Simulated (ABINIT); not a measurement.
# GdPd3 (Pm-3m): zone-centre phonons, part 4 of 4

Which modes does GdPd3 (Pm-3m) have at the zone centre?

ABINIT 10.8.3; DFT PBE, scalar-relativistic, plane waves, PseudoDojo norm-conserving, 4f in core pseudopotentials.

So far. Step 5 (Linear response at Γ): The acoustic modes at Γ come out as far as 4.8 cm⁻¹ from zero, where they should vanish, a small numerical error. Step 6 (Zone-centre analysis): The rule also moves an optical mode by 0.3 cm⁻¹. The relaxed cell has a = 4.142 Å (conventional setting).

The database entry behind the starting cell differs from later determinations by our own check (about 0.3 % short), so it need not match the best structure at ambient conditions.

In doubt: a PseudoDojo file used here is known to give poor structures and forces, which bears on pressures, cells, forces and phonons.

## (7) Sum rules set otherwise (asr 0)

Without the rule the raw error of the acoustic modes shows.

Input file anaddb.abi:

```
ddb_filepath "gamma_DDB"
output_file "anaddb.abo"
outdata_prefix "anaddb"
asr 0
chneut 0
enunit 2
eivec 1
nph1l 1
qph1l 0.0 0.0 0.0 1.0
```

Input file mrgddb.in:

```
gamma_DDB
merged
2
dfpt_gammao_DDB
gso_DDB
```

Launch:

```
$ mrgddb < mrgddb.in > mrgddb.log
$ OMP_NUM_THREADS=1 anaddb anaddb.abi > anaddb.log
```

anaddb.abo, the main output file:

```text
-outvars_anaddb: echo values of input variables ----------------------

 Miscellaneous information :
      enunit         2
       eivec         1
      chneut         0
 First list of wavevector (reduced coord.) :
       nph1l         1
       qph1l
                     0.00000000E+00  0.00000000E+00  0.00000000E+00    1.000E+00

================================================================================

 read the DDB information and perform some checks

  ==== Info on the Cryst% object ====
 Real(R)+Recip(G) space primitive vectors, cartesian coordinates (Bohr,Bohr^-1):
 R(1)=  7.8270255  0.0000000  0.0000000  G(1)=  0.1277625  0.0000000  0.0000000
 R(2)=  0.0000000  7.8270255  0.0000000  G(2)=  0.0000000  0.1277625  0.0000000
 R(3)=  0.0000000  0.0000000  7.8270255  G(3)=  0.0000000  0.0000000  0.1277625
 Unit cell volume ucvol=  4.7950180E+02 bohr^3
 Angles (23,13,12)=  9.00000000E+01  9.00000000E+01  9.00000000E+01 degrees
 Time-reversal symmetry is present
 Reduced atomic positions [iatom, xred, symbol]:
    1)    0.0000000  0.0000000  0.0000000  Gd
    2)    0.0000000  0.5000000  0.5000000  Pd
    3)    0.5000000  0.0000000  0.5000000  Pd
    4)    0.5000000  0.5000000  0.0000000  Pd

 DDB file with 3 blocks has been read.

================================================================================

 Treat the first list of vectors

  Phonon wavevector (reduced coordinates) :  0.00000  0.00000  0.00000
 Phonon energies in Hartree :
  -2.181466E-05 -2.181466E-05 -2.181466E-05  4.732910E-04  4.732910E-04
   4.732910E-04  5.796375E-04  5.796375E-04  5.796375E-04  7.322177E-04
   7.322177E-04  7.322177E-04
 Phonon energies in meV     :
- -5.936072E-01 -5.936072E-01 -5.936071E-01  1.287891E+01  1.287891E+01
-  1.287891E+01  1.577274E+01  1.577274E+01  1.577274E+01  1.992466E+01
-  1.992466E+01  1.992466E+01
 Phonon frequencies in cm-1    :
- -4.787765E+00 -4.787765E+00 -4.787765E+00  1.038754E+02  1.038754E+02
-  1.038754E+02  1.272157E+02  1.272157E+02  1.272157E+02  1.607032E+02
-  1.607032E+02  1.607032E+02
 Phonon frequencies in Thz     :
- -1.435336E-01 -1.435336E-01 -1.435336E-01  3.114105E+00  3.114105E+00
-  3.114105E+00  3.813832E+00  3.813832E+00  3.813832E+00  4.817761E+00
-  4.817761E+00  4.817761E+00
 Phonon energies in Kelvin  :
- -6.888525E+00 -6.888525E+00 -6.888525E+00  1.494535E+02  1.494535E+02
-  1.494535E+02  1.830351E+02  1.830351E+02  1.830351E+02  2.312161E+02
-  2.312161E+02  2.312161E+02

 Eigendisplacements
 (will be given, for each mode : in cartesian coordinates
   for each atom the real part of the displacement vector,
   then the imaginary part of the displacement vector - absolute values smaller than 1.0d-7 are set to zero)
  Mode number    1   Energy   -2.181466E-05
 Attention : low frequency mode.
   (Could be unstable or acoustic mode)
-  1  0.00000000E+00  0.00000000E+00  1.07357120E-03
-     0.00000000E+00  0.00000000E+00  0.00000000E+00
-  2  0.00000000E+00  0.00000000E+00  1.07522297E-03
-     0.00000000E+00  0.00000000E+00  0.00000000E+00
-  3  0.00000000E+00  0.00000000E+00  1.07522297E-03
-     0.00000000E+00  0.00000000E+00  0.00000000E+00
-  4  0.00000000E+00  0.00000000E+00  1.06751660E-03
-     0.00000000E+00  0.00000000E+00  0.00000000E+00
  Mode number    2   Energy   -2.181466E-05
 Attention : low frequency mode.
   (Could be unstable or acoustic mode)
-  1  0.00000000E+00  1.07357120E-03  0.00000000E+00
-     0.00000000E+00  0.00000000E+00  0.00000000E+00
-  2  0.00000000E+00  1.07522297E-03  0.00000000E+00
-     0.00000000E+00  0.00000000E+00  0.00000000E+00
-  3  0.00000000E+00  1.06751660E-03  0.00000000E+00
-     0.00000000E+00  0.00000000E+00  0.00000000E+00
-  4  0.00000000E+00  1.07522297E-03  0.00000000E+00
-     0.00000000E+00  0.00000000E+00  0.00000000E+00
  Mode number    3   Energy   -2.181466E-05
 Attention : low frequency mode.
   (Could be unstable or acoustic mode)
-  1  1.07357120E-03  0.00000000E+00  0.00000000E+00
-     0.00000000E+00  0.00000000E+00  0.00000000E+00
-  2  1.06751660E-03  0.00000000E+00  0.00000000E+00
-     0.00000000E+00  0.00000000E+00  0.00000000E+00
-  3  1.07522297E-03  0.00000000E+00  0.00000000E+00
-     0.00000000E+00  0.00000000E+00  0.00000000E+00
-  4  1.07522297E-03  0.00000000E+00  0.00000000E+00
-     0.00000000E+00  0.00000000E+00  0.00000000E+00
  Mode number    4   Energy    4.732910E-04
-  1  0.00000000E+00  0.00000000E+00 -1.22762035E-03
-     0.00000000E+00  0.00000000E+00  0.00000000E+00
-  2  0.00000000E+00  0.00000000E+00  5.71055873E-05
-     0.00000000E+00  0.00000000E+00  0.00000000E+00
-  3  0.00000000E+00  0.00000000E+00  5.71055873E-05
-     0.00000000E+00  0.00000000E+00  0.00000000E+00
-  4  0.00000000E+00  0.00000000E+00  1.70922837E-03
-     0.00000000E+00  0.00000000E+00  0.00000000E+00
  Mode number    5   Energy    4.732910E-04
-  1  0.00000000E+00 -1.22762035E-03  0.00000000E+00
-     0.00000000E+00  0.00000000E+00  0.00000000E+00
-  2  0.00000000E+00  5.71055873E-05  0.00000000E+00
-     0.00000000E+00  0.00000000E+00  0.00000000E+00
-  3  0.00000000E+00  1.70922837E-03  0.00000000E+00
-     0.00000000E+00  0.00000000E+00  0.00000000E+00
-  4  0.00000000E+00  5.71055873E-05  0.00000000E+00
-     0.00000000E+00  0.00000000E+00  0.00000000E+00
  Mode number    6   Energy    4.732910E-04
-  1  1.22762035E-03  0.00000000E+00  0.00000000E+00
-     0.00000000E+00  0.00000000E+00  0.00000000E+00
-  2 -1.70922837E-03  0.00000000E+00  0.00000000E+00
-     0.00000000E+00  0.00000000E+00  0.00000000E+00
-  3 -5.71055873E-05  0.00000000E+00  0.00000000E+00
-     0.00000000E+00  0.00000000E+00  0.00000000E+00
-  4 -5.71055873E-05  0.00000000E+00  0.00000000E+00
-     0.00000000E+00  0.00000000E+00  0.00000000E+00
  Mode number    7   Energy    5.796375E-04
-  1  0.00000000E+00  0.00000000E+00  0.00000000E+00
-     0.00000000E+00  0.00000000E+00  0.00000000E+00
-  2  0.00000000E+00  0.00000000E+00  1.60543721E-03
-     0.00000000E+00  0.00000000E+00  0.00000000E+00
-  3  0.00000000E+00  0.00000000E+00 -1.60543721E-03
-     0.00000000E+00  0.00000000E+00  0.00000000E+00
-  4  0.00000000E+00  0.00000000E+00  0.00000000E+00
-     0.00000000E+00  0.00000000E+00  0.00000000E+00
  Mode number    8   Energy    5.796375E-04
-  1  0.00000000E+00  0.00000000E+00  0.00000000E+00
-     0.00000000E+00  0.00000000E+00  0.00000000E+00
-  2  0.00000000E+00  1.60543721E-03  0.00000000E+00
-     0.00000000E+00  0.00000000E+00  0.00000000E+00
-  3  0.00000000E+00  0.00000000E+00  0.00000000E+00
-     0.00000000E+00  0.00000000E+00  0.00000000E+00
-  4  0.00000000E+00 -1.60543721E-03  0.00000000E+00
-     0.00000000E+00  0.00000000E+00  0.00000000E+00
  Mode number    9   Energy    5.796375E-04
-  1  0.00000000E+00  0.00000000E+00  0.00000000E+00
-     0.00000000E+00  0.00000000E+00  0.00000000E+00
-  2  0.00000000E+00  0.00000000E+00  0.00000000E+00
-     0.00000000E+00  0.00000000E+00  0.00000000E+00
-  3  1.60543721E-03  0.00000000E+00  0.00000000E+00
-     0.00000000E+00  0.00000000E+00  0.00000000E+00
-  4 -1.60543721E-03  0.00000000E+00  0.00000000E+00
-     0.00000000E+00  0.00000000E+00  0.00000000E+00
  Mode number   10   Energy    7.322177E-04
-  1  0.00000000E+00  0.00000000E+00 -9.10482087E-04
-     0.00000000E+00  0.00000000E+00  0.00000000E+00
-  2  0.00000000E+00  0.00000000E+00  1.19082457E-03
-     0.00000000E+00  0.00000000E+00  0.00000000E+00
-  3  0.00000000E+00  0.00000000E+00  1.19082457E-03
-     0.00000000E+00  0.00000000E+00  0.00000000E+00
-  4  0.00000000E+00  0.00000000E+00 -1.04585083E-03
-     0.00000000E+00  0.00000000E+00  0.00000000E+00
  Mode number   11   Energy    7.322177E-04
-  1  0.00000000E+00 -9.10482087E-04  0.00000000E+00
-     0.00000000E+00  0.00000000E+00  0.00000000E+00
-  2  0.00000000E+00  1.19082456E-03  0.00000000E+00
-     0.00000000E+00  0.00000000E+00  0.00000000E+00
-  3  0.00000000E+00 -1.04585083E-03  0.00000000E+00
-     0.00000000E+00  0.00000000E+00  0.00000000E+00
-  4  0.00000000E+00  1.19082456E-03  0.00000000E+00
-     0.00000000E+00  0.00000000E+00  0.00000000E+00
  Mode number   12   Energy    7.322177E-04
-  1  9.10482087E-04  0.00000000E+00  0.00000000E+00
-     0.00000000E+00  0.00000000E+00  0.00000000E+00
-  2  1.04585083E-03  0.00000000E+00  0.00000000E+00
-     0.00000000E+00  0.00000000E+00  0.00000000E+00
-  3 -1.19082456E-03  0.00000000E+00  0.00000000E+00
-     0.00000000E+00  0.00000000E+00  0.00000000E+00
-  4 -1.19082456E-03  0.00000000E+00  0.00000000E+00
-     0.00000000E+00  0.00000000E+00  0.00000000E+00

 Analysis of degeneracies and characters (maximum tolerance=1.00E-06 a.u.)
 For each vibration mode, or group of modes if degenerate,
 the characters are given for each symmetry operation (see the list in the log file).
 Symmetry characters of vibration mode #   1
       degenerate with vibration modes #   2 to    3
  3.0 -3.0 -1.0  1.0 -1.0  1.0 -1.0  1.0  1.0 -1.0 -1.0  1.0  1.0 -1.0 -1.0  1.0
 -0.0  0.0 -0.0  0.0  0.0 -0.0  0.0 -0.0  1.0 -1.0 -1.0  1.0 -1.0  1.0  1.0 -1.0
 -0.0  0.0  0.0 -0.0  0.0 -0.0 -0.0  0.0  1.0 -1.0  1.0 -1.0 -1.0  1.0 -1.0  1.0
 Symmetry characters of vibration mode #   4
       degenerate with vibration modes #   5 to    6
  3.0 -3.0 -1.0  1.0 -1.0  1.0 -1.0  1.0  1.0 -1.0 -1.0  1.0  1.0 -1.0 -1.0  1.0
  0.0 -0.0  0.0 -0.0 -0.0  0.0 -0.0  0.0  1.0 -1.0 -1.0  1.0 -1.0  1.0  1.0 -1.0
  0.0 -0.0 -0.0  0.0 -0.0  0.0  0.0 -0.0  1.0 -1.0  1.0 -1.0 -1.0  1.0 -1.0  1.0
 Symmetry characters of vibration mode #   7
       degenerate with vibration modes #   8 to    9
  3.0 -3.0 -1.0  1.0 -1.0  1.0 -1.0  1.0 -1.0  1.0  1.0 -1.0 -1.0  1.0  1.0 -1.0
 -0.0  0.0 -0.0  0.0  0.0 -0.0  0.0 -0.0 -1.0  1.0  1.0 -1.0  1.0 -1.0 -1.0  1.0
 -0.0  0.0  0.0 -0.0  0.0 -0.0 -0.0  0.0 -1.0  1.0 -1.0  1.0  1.0 -1.0  1.0 -1.0
 Symmetry characters of vibration mode #  10
       degenerate with vibration modes #  11 to   12
  3.0 -3.0 -1.0  1.0 -1.0  1.0 -1.0  1.0  1.0 -1.0 -1.0  1.0  1.0 -1.0 -1.0  1.0
  0.0 -0.0  0.0 -0.0 -0.0  0.0 -0.0  0.0  1.0 -1.0 -1.0  1.0 -1.0  1.0  1.0 -1.0
  0.0 -0.0 -0.0  0.0 -0.0  0.0  0.0 -0.0  1.0 -1.0  1.0 -1.0 -1.0  1.0 -1.0  1.0
-
```

The job ended after 0.51 s (1 thread of Arm Neoverse V2, shared host).

Read from the output:

- highest optical zone-centre mode (no LO-TO term): 160.7 cm⁻¹
- lowest optical zone-centre mode: 103.9 cm⁻¹

Zone-centre frequencies as printed; negative means imaginary. Modes:

| mode | frequency (cm⁻¹) |
| --- | --- |
| 1 | -4.79 |
| 2 | -4.79 |
| 3 | -4.79 |
| 4 | 103.9 |
| 5 | 103.9 |
| 6 | 103.9 |
| 7 | 127.2 |
| 8 | 127.2 |
| 9 | 127.2 |
| 10 | 160.7 |
| 11 | 160.7 |
| 12 | 160.7 |

## (8) Results

```
space group after relaxation                                           : Pm-3m
volume per atom                                                        : 17.8 Å³
highest optical zone-centre mode (no LO-TO term)                       : 160.8 cm⁻¹
lowest optical zone-centre mode                                        : 103.7 cm⁻¹
imaginary optical modes at the zone centre (no q mesh in this session) : none
```

**Reading.** At the PBE level the optical modes of GdPd3 (Pm-3m) at the zone centre run from 104 to 161 cm⁻¹. The base run prints -0.59 GPa, mostly the error of a finite basis; the relaxation, with a smoothed and higher cutoff, had brought the cell to rest. These are harmonic frequencies at zero temperature: anharmonic shifts and linewidths and thermal expansion are left out. Spin-orbit coupling is left out, which can matter for the heavy elements here. In a metal the frequencies hang on the k mesh and the smearing, most of all near Kohn anomalies. The runs are without spin polarisation, although the cell has an odd electron count or an open d or f shell, so a magnetic state was not tested. The 4f electrons are frozen in the core as for a trivalent ion, so their moments and any magnetic order are left out.

[Host names and launcher messages were left out of these logs when they were recorded.]

[Logs are printed without paths, hosts, clocks, repeated set-up lines and the standing remarks that a program may print on its own settings, such as how far it seeks lower states.]

[Hosts, paths, dates, database ids (printed as entryN), source tags and the programs' standing remarks are cut or masked in the printed files.]
